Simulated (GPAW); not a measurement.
Consider SnP (I4mm).

```
Sn P
1.0
    -1.91550    1.91550    2.98150
     1.91550   -1.91550    2.98150
     1.91550    1.91550   -2.98150
Sn P
1 1
Direct
  0.00000 0.00000 0.00000
  0.42800 0.42800 0.00000
```

Absorber: atom 1, with 1 P at 2.55 Å and 4 P at 2.74 Å (distorted square pyramidal, site symmetry 4mm). Method: GPAW, LDA, excited-electron core hole (neutral cell), 12-atom cell with 6.8 Å between holes, 3×3×3 k points, dipole transitions, Gaussian full width 8.49 eV.

Q: What does the Sn K edge look like?

Main maxima up to 26 eV above the zero (height): 4.6 eV (1.25). A K edge sees empty p states on the absorber. 

The Sn K spectrum (energy from the lowest empty level; intensity scaled to a mean of 1 over the first 20 eV; polarised curves are means over the symmetry-equivalent atoms):

```tsv
E (eV)	isotropic	ε ⊥ c	ε ∥ c
-2.00	0.46	0.47	0.45
-1.25	0.58	0.59	0.57
-0.50	0.71	0.72	0.70
0.25	0.84	0.85	0.83
1.00	0.96	0.97	0.94
1.75	1.06	1.07	1.05
2.50	1.15	1.16	1.12
3.25	1.21	1.22	1.18
4.00	1.24	1.25	1.21
4.75	1.25	1.26	1.21
5.50	1.23	1.25	1.19
6.25	1.21	1.23	1.16
7.00	1.17	1.19	1.12
7.75	1.13	1.15	1.08
8.50	1.08	1.10	1.05
9.25	1.04	1.05	1.01
10.00	1.00	1.01	0.99
10.75	0.97	0.97	0.96
11.50	0.94	0.94	0.94
12.25	0.92	0.91	0.93
13.00	0.90	0.89	0.92
13.75	0.89	0.88	0.90
14.50	0.87	0.87	0.89
15.25	0.86	0.86	0.87
16.00	0.85	0.85	0.86
16.75	0.84	0.85	0.84
17.50	0.83	0.84	0.83
18.25	0.82	0.83	0.82
19.00	0.81	0.81	0.82
19.75	0.80	0.79	0.82
20.50	0.79	0.78	0.83
21.25	0.78	0.76	0.84
22.00	0.78	0.74	0.86
22.75	0.78	0.72	0.88
23.50	0.78	0.71	0.90
24.25	0.78	0.71	0.92
25.00	0.78	0.71	0.93
25.75	0.79	0.72	0.93
26.50	0.79	0.73	0.92
27.25	0.80	0.74	0.91
28.00	0.80	0.76	0.89
28.75	0.80	0.77	0.86
29.50	0.80	0.78	0.83
30.25	0.79	0.79	0.79
```

The script folds with a Gaussian, whereas the core hole's own line is a Lorentzian, so the onset is too steep and the first peak too high. The primitive cell holds an odd number of electrons, so a spin-paired run has to come out metallic; that is right for a metal, but some such compounds are magnetic or distorted insulators. The structure is a published determination, not relaxed.

Run times and hardware (GPAW, LDA, SnP, cutoff 430 eV), all on 4 MPI ranks of Arm Neoverse V2, shared host:

| run | atoms | k-mesh | spectrum's k-mesh | empty bands | core hole | wall time |
| --- | --- | --- | --- | --- | --- | --- |
| SCF | 2 | 9×9×9 | – | – | – | 5.7 s |
| core-level spectrum | 12 | 3×3×3 | 3×3×3 | 159 | XCH | 2.3 min |

[Banner, clock and machine lines of the logs are left out without a mark of their own.]

[Logs are printed without paths, hosts, clocks, repeated set-up lines and the standing remarks that a program may print on its own settings, such as how far it seeks lower states.]

[Hosts, paths, dates, database ids (printed as entryN), source tags and the programs' standing remarks are cut or masked in the printed files.]

[Lists of maxima count a maximum above −3 eV only where it reaches 4 % of the highest in the window and stands out from its surroundings by 2 % of it (1.5 % where it reaches 55 %); shoulders and weaker maxima are passed over, and of the rest the first, up to two pre-edge ones and the few strongest are named.]
